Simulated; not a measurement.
# Optical spectrum of ZrBr (model structure), level by level

Settings are changed, step by step, from a base run on ZrBr (model structure). The structure is a model built here, which may or may not match a known phase.

Main program and level: unnamed code; DFT, PBE, plane-wave PAW, default files, scalar-relativistic, independent-particle optical response without local fields.

## (1) Starting point

The cell holds 4 atoms: 2 Zr and 2 Br. Its edges and angles: a = 3.609 Å, b = 3.609 Å, c = 38.384 Å, α = 90.0°, β = 90.0°, γ = 60.0°. All Cl replaced by Br in a single layer of ZrCl. Vacuum lies along c. The height across the vacuum is the one that the program set for its solve, not the one typed.

## (2) Relaxation

The structure was built or cut out here, so it is relaxed before any spectrum is computed.

This step: DFT, PBE, plane-wave PAW, default files, scalar-relativistic, relaxation.

input.yaml

```yaml
crystal:
  lattice:
    - [3.6094296, 0.0, 0.0]
    - [1.8047148, 3.12585773, 0.0]
    - [0.0, 0.0, 22.888944]
  atoms:
    - { symbol: Zr, position: [0.33333333, 0.33333333, 0.54816426] }
    - { symbol: Zr, position: [0.66666667, 0.66666667, 0.45183574] }
    - { symbol: Br, position: [0.0, 0.0, 0.34071272] }
    - { symbol: Br, position: [0.0, 0.0, 0.65928728] }
  periodic: [true, true, false]
kpoints:
  mp_grid: { grid: [9, 9, 1] }
scf:
  occupations: { method: fermi_dirac, width: 0.05 }
hamiltonian:
  xc: pbe
  pseudopotentials: { kind: paw }
output:
  forces: true
  stress: true
relax:
  f_tol: 0.02
  max_steps: 50
  cell: {}
```

Started as:

```console
$ dft run input.yaml --threads 4 --pin off --max-ram 8192MiB --backend cpu --events-out ev --progress --plain --runs-dir out
```

Numbers of over 12 decimals in the logs are rounded to 6 here.

The program printed:

```text
[...]
cell:  # Å, volume = 415.2367 Å³
    - [3.534348, 0, 0]
    - [1.767174, 3.060835, 0]
    - [0, 0, 38.383671]
  atoms:
    - { symbol: Zr, position: [0.333333, 0.333333, 0.328693] }
    - { symbol: Zr, position: [0.666667, 0.666667, 0.267627] }
    - { symbol: Br, position: [1.194755787525028e-17, 0, 0.218353] }
    - { symbol: Br, position: [-1.1947557875250282e-17, 0, 0.377967] }
[key lines of the parts left out:]
SCF converged after 7 iterations
Free energy (F): -13938.095832 eV
Fermi energy:    -3.556717 eV
P = ½ c Tr σ = -0.0002 N/m
```

Elapsed: 19 s, on 4 threads of Intel Xeon Platinum 8559C (Emerald Rapids), shared host; peak memory 0.83 GiB.

With the open boundary the program solves in a cell lengthened to 38.4 Å along the normal; volumes below are of that cell.

The steps of the relaxation:

```tsv
step	energy less that of the first step (eV)	largest force component (eV/Å)	volume (Å³)
1	0.0000	3.2860	433.07
2	-1.4241	1.5937	428.93
3	-1.9394	0.7121	422.71
4	-2.1624	0.6261	414.07
5	-2.1834	0.1474	416.34
6	-2.1854	0.0135	415.54
7	-2.1855	0.0013	415.24
8*	-2.1851	0.0013	415.24
```

Relaxation steps marked * repeat the geometry before them on a plane-wave basis chosen anew for their cell, so energy and pressure can jump there.

The run keeps the 12 symmetry operations that it works with, so distortions that break them were not tested.

```tsv
cell as run	before	after	change
a (Å)	3.609	3.534	-2.1 %
b (Å)	3.609	3.534	-2.1 %
```

The atoms that moved most (Å, along periodic axes as changes of fractional coordinates times the final cell, across vacuum about the mean position):

```tsv
atom	dx	dy	dz	length
Br3	0.000	0.000	0.583	0.583
Br4	0.000	0.000	-0.583	0.583
Zr2	0.000	0.000	-0.070	0.070
Zr1	0.000	0.000	0.070	0.070
```

Final coordinates:

```xyz
4
Lattice="3.5343 0.0000 0.0000 1.7672 3.0608 0.0000 0.0000 0.0000 38.3837" Properties=species:S:1:pos:R:3
Zr    1.7672    1.0203   12.6164
Zr    3.5343    2.0406   10.2725
Br    0.0000    0.0000    8.3812
Br    0.0000    0.0000   14.5078
```

The relaxation ends with a largest force component of 0.0013 eV/Å.

## (3) Spectrum

With the density converged, the vertical transitions are summed over the zone.

This step: DFT, PBE, plane-wave PAW, default files, scalar-relativistic, independent-particle optical response without local fields.

input.yaml

```yaml
crystal:
  lattice:
    - [3.5343479109, 0.0, 0.0]
    - [1.7671739554, 3.0608350766, 0.0]
    - [0.0, 0.0, 21.13]
  atoms:
    - { symbol: Zr, position: [0.3333333333, 0.3333333333, 0.5554648282] }
    - { symbol: Zr, position: [0.6666666667, 0.6666666667, 0.4445351718] }
    - { symbol: Br, position: [0.0, 0.0, 0.3550269896] }
    - { symbol: Br, position: [0.0, 0.0, 0.6449730104] }
kpoints:
  mp_grid: { grid: [11, 11, 1] }
scf:
  occupations: { method: fermi_dirac, width: 0.05 }
hamiltonian:
  xc: pbe
  pseudopotentials: { kind: paw }
output:
  optics:
    e_range: [0, 15]
    de: 0.05
    sigma: 0.1
    drude_damping: 0.05
    nscf_kmesh: { grid: [21, 21, 1] }
    bands: { spectra_wanted_up_to: 15 }
```

The program printed:

```text
[...]
Crystal: 4 atoms, lattice volume = 228.586 Å³
Basis set: ecut = 420 eV, 4445 PW (Γ)
Bands: 23, of which v1, the nominal top of the filled ones, is band 19 counted from 1 (18 counted from 0)
[...]
k-points: 16 of 121
[...]
SCF 1 converged in 10 iterations: F = -13938.094943 eV  dr2 = 3.66e-13
[...]
SCF converged after 10 iterations
Free energy (F): -13938.094943 eV
[...]
Fermi energy:    2.528438 eV
[...]
(head of the table of spectra)
# intraband_term = drude
# n_periodic_directions = 2
# eps1_interband_at_0(xx yy zz xy xz yz) = 22.428565 22.428565 5.582435 -0.000000 0.000000 0.000000
# eps1_interband_at_0_completed(xx yy zz) = 22.440076 22.440076 5.592781
# k_sum = mesh_cells
# eps2_relative_error = 0.0005
# drude_weight_relative_error = 0.0100
# eps1_interband_at_0_relative_error = 0.0037
# f_sum_interband_n_eff(xx yy zz) = 33.039343 33.039343 33.247426
# f_sum_interband_n_eff_momentum_only(xx yy zz) = 31.281150 31.281150 31.428734
# fermi_ev = 2.540972
# fermi_mp_grid = 21 21 1
# fermi_mp_shift = 0 0 0
# occupation_method = fermi_dirac
# smearing_width_ev = 5e-2
# drude_damping_ev = 5e-2
# drude_plasma_energy_squared_ev2(xx yy zz xy xz yz) = 0.411063 0.411063 0.000000 0.000000 0.000000 0.000000
# drude_plasma_energy_ev(xx yy zz) = 0.641142 0.641142 0.000000
# f_sum_intraband_n_eff(xx yy zz) = 0.068146 0.068146 0.000000
# f_sum_n_eff(xx yy zz) = 33.107490 33.107490 33.247426 of n_electrons = 38.000000
```

Run time: 44 s. Hardware: 4 threads; peak memory 2.2 GiB.

This step gave:

```
strongest absorbance peak                           : 2.709 eV
peak absorbance                                     : 26.14 %
bands summed                                        : 88
spectra valid up to                                 : 21.86 eV
program's estimate of the k-sum error in Im epsilon : 0.05 %
electrons in the f-sum                              : 33.11
```

The absorbance of the free sheet, E ∥ x or y has structure finer than the step of the table below, so its rows give means over 0.5 eV, whole bins alone (the curve runs from 0.3 to 15 eV). Peaks (eV: height): 2.70: 26.1, 4.40: 20.2, 5.15: 16.2, 6.00: 15.6, 8.90: 17.3, 10.30: 17.3, 11.55: 15.6.

Table of absorbance of the free sheet, E ∥ x or y by photon energy; means over each step:

photon energy (eV), absorbance of the free sheet, E ∥ x or y (%) and a bar from the least value:
```
      1.0        3.7 
      1.5        5.1 ###
      2.0        7.1 #######
      2.5       15.8 ###########################
      3.0       11.9 ##################
      3.5        6.3 ######
      4.0        7.9 #########
      4.5       17.3 ##############################
      5.0       14.3 #######################
      5.5       11.7 ##################
      6.0       13.2 #####################
      6.5       12.4 ###################
      7.0       11.0 ################
      7.5        9.2 ############
      8.0       11.0 ################
      8.5       11.4 #################
      9.0       15.5 ##########################
      9.5       14.5 ########################
     10.0       14.5 ########################
     10.5       16.4 ############################
     11.0       13.9 #######################
     11.5       14.4 ########################
     12.0       13.1 #####################
     12.5       12.3 ###################
     13.0       14.2 #######################
     13.5       12.6 ####################
     14.0        9.7 #############
     14.5        7.3 ########
```

## (4) Functional PBEsol

The cell stays as it is, so only the potential changes with the functional.

This step: DFT, PBEsol, plane-wave PAW, default files, scalar-relativistic, independent-particle optical response without local fields.

Changes to input.yaml since step 3:

```diff
@@ -15,3 +15,3 @@
 hamiltonian:
-  xc: pbe
+  xc: pbesol
   pseudopotentials: { kind: paw }
```

The program printed:

```text
[...]
Crystal: 4 atoms, lattice volume = 228.586 Å³
Basis set: ecut = 420 eV, 4445 PW (Γ)
Bands: 23, of which v1, the nominal top of the filled ones, is band 19 counted from 1 (18 counted from 0)
[...]
k-points: 16 of 121
[...]
SCF 1 converged in 10 iterations: F = -13734.349882 eV  dr2 = 1.33e-12
[...]
SCF converged after 10 iterations
Free energy (F): -13734.349882 eV
[...]
Fermi energy:    2.435675 eV
[...]
(head of the table of spectra)
# intraband_term = drude
# n_periodic_directions = 2
[...]
# eps1_interband_at_0_completed(xx yy zz) = 21.844757 21.844757 5.626327
# k_sum = mesh_cells
# eps2_relative_error = 0.0005
# drude_weight_relative_error = 0.0100
# eps1_interband_at_0_relative_error = 0.0037
# f_sum_interband_n_eff(xx yy zz) = 33.040455 33.040455 33.262429
# f_sum_interband_n_eff_momentum_only(xx yy zz) = 31.303417 31.303417 31.471009
# fermi_ev = 2.449393
# fermi_mp_grid = 21 21 1
# fermi_mp_shift = 0 0 0
# occupation_method = fermi_dirac
# smearing_width_ev = 5e-2
# drude_damping_ev = 5e-2
[...]
# drude_plasma_energy_ev(xx yy zz) = 0.679250 0.679250 0.000000
# f_sum_intraband_n_eff(xx yy zz) = 0.076488 0.076488 0.000000
# f_sum_n_eff(xx yy zz) = 33.116943 33.116943 33.262429 of n_electrons = 38.000000
```

It took 43 s on 4 threads; peak memory 2.1 GiB.

This step gave:

- strongest absorbance peak: 2.699 eV
- peak absorbance: 26.04 %
- spectra valid up to: 21.92 eV
- electrons in the f-sum: 33.12

The absorbance of the free sheet has structure finer than the step of the table below, so its rows give means over 0.5 eV, whole bins alone (the curve runs from 0.3 to 15 eV). Peaks (eV: height): base run 2.70: 26.1, 4.40: 20.2, 5.15: 16.2, 6.00: 15.6, 8.90: 17.3, 10.30: 17.3, 11.55: 15.6; functional PBEsol 2.70: 26.0, 4.40: 20.4, 5.10: 16.5, 6.00: 15.3, 8.85: 18.2, 10.25: 16.5, 11.50: 16.5.

The runs together. Absorbance of the free sheet against photon energy; means over each step:

```tsv
photon energy (eV)	base run (%)	functional PBEsol (%)
1.0	3.70	3.75
1.5	5.10	5.19
2.0	7.07	7.20
2.5	15.8	16.0
3.0	11.9	11.7
3.5	6.25	6.29
4.0	7.88	8.14
4.5	17.3	17.6
5.0	14.3	14.5
5.5	11.7	11.8
6.0	13.2	13.3
6.5	12.4	12.8
7.0	11.0	11.2
7.5	9.18	9.41
8.0	11.0	11.2
8.5	11.4	12.0
9.0	15.5	15.3
9.5	14.5	14.5
10.0	14.5	15.1
10.5	16.4	15.7
11.0	13.9	13.7
11.5	14.4	14.6
12.0	13.1	12.9
12.5	12.3	12.3
13.0	14.2	13.7
13.5	12.6	12.2
14.0	9.68	9.37
14.5	7.28	7.21
```

The strongest peak goes from 2.71 to 2.70 eV, at about the same cost.

## (5) Biaxial strain, x +4.0 %, y +4.0 %

How does the response follow a deformation of the cell?

This step: DFT, PBE, plane-wave PAW, default files, scalar-relativistic, independent-particle optical response without local fields.

Changes to input.yaml since step 4:

```diff
@@ -2,4 +2,4 @@
   lattice:
-    - [3.5343479109, 0.0, 0.0]
-    - [1.7671739554, 3.0608350766, 0.0]
+    - [3.6757218273, 0.0, 0.0]
+    - [1.8378609137, 3.1832684797, 0.0]
     - [0.0, 0.0, 21.13]
@@ -15,3 +15,3 @@
 hamiltonian:
-  xc: pbesol
+  xc: pbe
   pseudopotentials: { kind: paw }
```

The program printed:

```text
[...]
Crystal: 4 atoms, lattice volume = 247.238 Å³
Basis set: ecut = 420 eV, 4811 PW (Γ)
Bands: 23, of which v1, the nominal top of the filled ones, is band 19 counted from 1 (18 counted from 0)
[...]
k-points: 16 of 121
[...]
SCF 1 converged in 10 iterations: F = -13937.944351 eV  dr2 = 1.12e-12
[...]
SCF converged after 10 iterations
Free energy (F): -13937.944351 eV
[...]
Fermi energy:    1.930663 eV
[...]
(head of the table of spectra)
# intraband_term = drude
# n_periodic_directions = 2
[...]
# eps1_interband_at_0_completed(xx yy zz) = 24.893406 24.893406 5.429394
# k_sum = mesh_cells
# eps2_relative_error = 0.0004
# drude_weight_relative_error = 0.0063
# eps1_interband_at_0_relative_error = 0.0037
# f_sum_interband_n_eff(xx yy zz) = 32.993677 32.993677 33.167663
# f_sum_interband_n_eff_momentum_only(xx yy zz) = 31.207396 31.207396 31.340901
# fermi_ev = 1.936475
# fermi_mp_grid = 21 21 1
# fermi_mp_shift = 0 0 0
# occupation_method = fermi_dirac
# smearing_width_ev = 5e-2
# drude_damping_ev = 5e-2
[...]
# drude_plasma_energy_ev(xx yy zz) = 0.512253 0.512253 0.000000
# f_sum_intraband_n_eff(xx yy zz) = 0.047051 0.047051 0.000000
# f_sum_n_eff(xx yy zz) = 33.040728 33.040728 33.167663 of n_electrons = 38.000000
```

Run time: 48 s. Hardware: 4 threads; peak memory 2.3 GiB; 3 min of CPU time.

Read-outs, printed or worked out from the files:

```
strongest absorbance peak                           : 2.443 eV
peak absorbance                                     : 24.19 %
bands summed                                        : 92
spectra valid up to                                 : 21.67 eV
program's estimate of the k-sum error in Im epsilon : 0.04 %
electrons in the f-sum                              : 33.04
```

The atoms keep their fractional positions in the strained cell; they aren't relaxed.

The absorbance of the free sheet has structure finer than the step of the table below, so its rows give means over 0.5 eV, whole bins alone (the curve runs from 0.3 to 15 eV). Peaks (eV: height): base run 2.70: 26.1, 4.40: 20.2, 5.15: 16.2, 6.00: 15.6, 8.90: 17.3, 10.30: 17.3, 11.55: 15.6; biaxial strain, x +4.0 %, y +4.0 % 2.45: 24.2, 4.70: 18.4, 5.65: 13.5, 10.10: 15.4, 11.40: 14.1, 12.35: 14.9, 12.90: 15.4.

The runs together. The absorbance of the free sheet by photon energy; means over each step:

```tsv
photon energy (eV)	base run (%)	biaxial strain, x +4.0 %, y +4.0 % (%)
1.0	3.70	3.82
1.5	5.10	4.58
2.0	7.07	9.74
2.5	15.8	15.6
3.0	11.9	6.39
3.5	6.25	6.81
4.0	7.88	9.42
4.5	17.3	15.1
5.0	14.3	14.5
5.5	11.7	12.2
6.0	13.2	10.5
6.5	12.4	11.6
7.0	11.0	8.68
7.5	9.18	10.2
8.0	11.0	10.1
8.5	11.4	12.0
9.0	15.5	13.7
9.5	14.5	13.3
10.0	14.5	14.0
10.5	16.4	12.7
11.0	13.9	11.4
11.5	14.4	12.1
12.0	13.1	12.6
12.5	12.3	13.6
13.0	14.2	13.8
13.5	12.6	9.79
14.0	9.68	6.95
14.5	7.28	6.95
```

The strongest peak goes from 2.71 to 2.44 eV, at about the same cost.

## (6) A changed input

In this try the input is made faulty on purpose, to show what that does.

Changes to input.yaml since step 5:

```diff
@@ -2,4 +2,4 @@
   lattice:
-    - [3.6757218273, 0.0, 0.0]
-    - [1.8378609137, 3.1832684797, 0.0]
+    - [3.5343479109, 0.0, 0.0]
+    - [1.7671739554, 3.0608350766, 0.0]
     - [0.0, 0.0, 21.13]
@@ -14,2 +14,3 @@
   occupations: { method: fermi_dirac, width: 0.05 }
+  max_iter: 60
 hamiltonian:
@@ -23,3 +24,4 @@
     drude_damping: 0.05
-    nscf_kmesh: { grid: [21, 21, 1] }
+    nscf_kmesh: { grid: [1, 1, 1] }
     bands: { spectra_wanted_up_to: 15 }
+    kdotp_interpolation: "off"
```

The program printed:

```text
[...]
Crystal: 4 atoms, lattice volume = 228.586 Å³
Basis set: ecut = 420 eV, 4445 PW (Γ)
Bands: 23, of which v1, the nominal top of the filled ones, is band 19 counted from 1 (18 counted from 0)
Symmetry: 12 space group operations
[...]
k-points: 16 of 121
[...]
SCF iter   1: F=—  HF=-13938.090151 eV  |F-HF|=—  |Δ(HF+E_count)|=         —  Δρ=2.25e-3  dr2=3.05e-2  ethr=1.77e-3  ⟨swp⟩=7.0  Hψ=1970  notcnv=0
[...]
SCF iter  10: F=-13938.094943 eV  HF=-13938.094943 eV  |F-HF|=1.27e-11  |Δ(HF+E_count)|=  2.55e-11  Δρ=1.47e-8  dr2=3.66e-13  ethr=1.00e-12  ⟨swp⟩=3.2  Hψ=881  notcnv=0
SCF 1 converged in 10 iterations: F = -13938.094943 eV  dr2 = 3.66e-13
[...]
NSCF: frozen V_eff on 1 k-points
WARN: output.optics: on 3 of the rows wanted, those up to 15.000 eV, the interband eps1 + i eps2 is not bounded in the bands left out, and is left empty along some axis. In full: what the bands over the 88 summed would add to the interband eps1 and eps2 is held between a lower and an upper bound (12 Lanczos steps). eps1_interband and eps2_interband are given on every row as the summed bands alone make them. Along an axis, on a row where the two bounds hold the interband eps1 + i eps2 to 0.5 % of its modulus, its cells (eps1_interband_completed, eps2_interband_completed) are given (a cell that is left empty reads nan in the table and null in the record). [rest of the remark cut]
SCF converged after 10 iterations
Free energy (F): -13938.094943 eV
[...]
Internal energy: -13938.089022 eV  (E = F + TS)
E sigma→0 (E₀):  -13938.091983 eV
Entropy (-TS):   -0.005921 eV (-1.480 meV/atom)
Fermi energy:    2.528438 eV
[...]
--- Band table (eV; the first three rows and the last of 16) ---
  k-point 0: bands = [... 15 lower, -1.0156, 0.0802, 0.7152, 2.6473, 2.6473, 3.1911, 3.2159, 3.2159]
  k-point 1: bands = [... 15 lower, -1.0732, 0.2011, 0.7569, 2.4074, 2.6711, 3.1814, 3.2927, 3.3303]
  k-point 2: bands = [... 15 lower, -1.2344, 0.3321, 0.8304, 1.9657, 2.8102, 3.1160, 3.4353, 3.6354]
  k-point 15: bands = [... 15 lower, -2.6077, 0.6853, 1.3504, 1.4044, 3.4166, 3.6208, 4.3627, 4.6580]
```

The job ended after 2.3 s (4 threads; peak memory 0.59 GiB; 7 s of CPU time).

The run finished. A setting was moved off its sound value on purpose, so it serves as a test and not as the result.

The fault put into the input: one k-point with the interpolation off (output.optics.kdotp_interpolation = "off" and output.optics.nscf_kmesh.grid = [1, 1, 1]).

The base run's input doesn't have this fault.

(Continued in part 2 of 2.)

[Logs are printed without paths, hosts, clocks, repeated set-up lines and the standing remarks that a program may print on its own settings, such as how far it seeks lower states.]

[Hosts, paths, dates, database ids (printed as entryN), source tags and the programs' standing remarks are cut or masked in the printed files.]
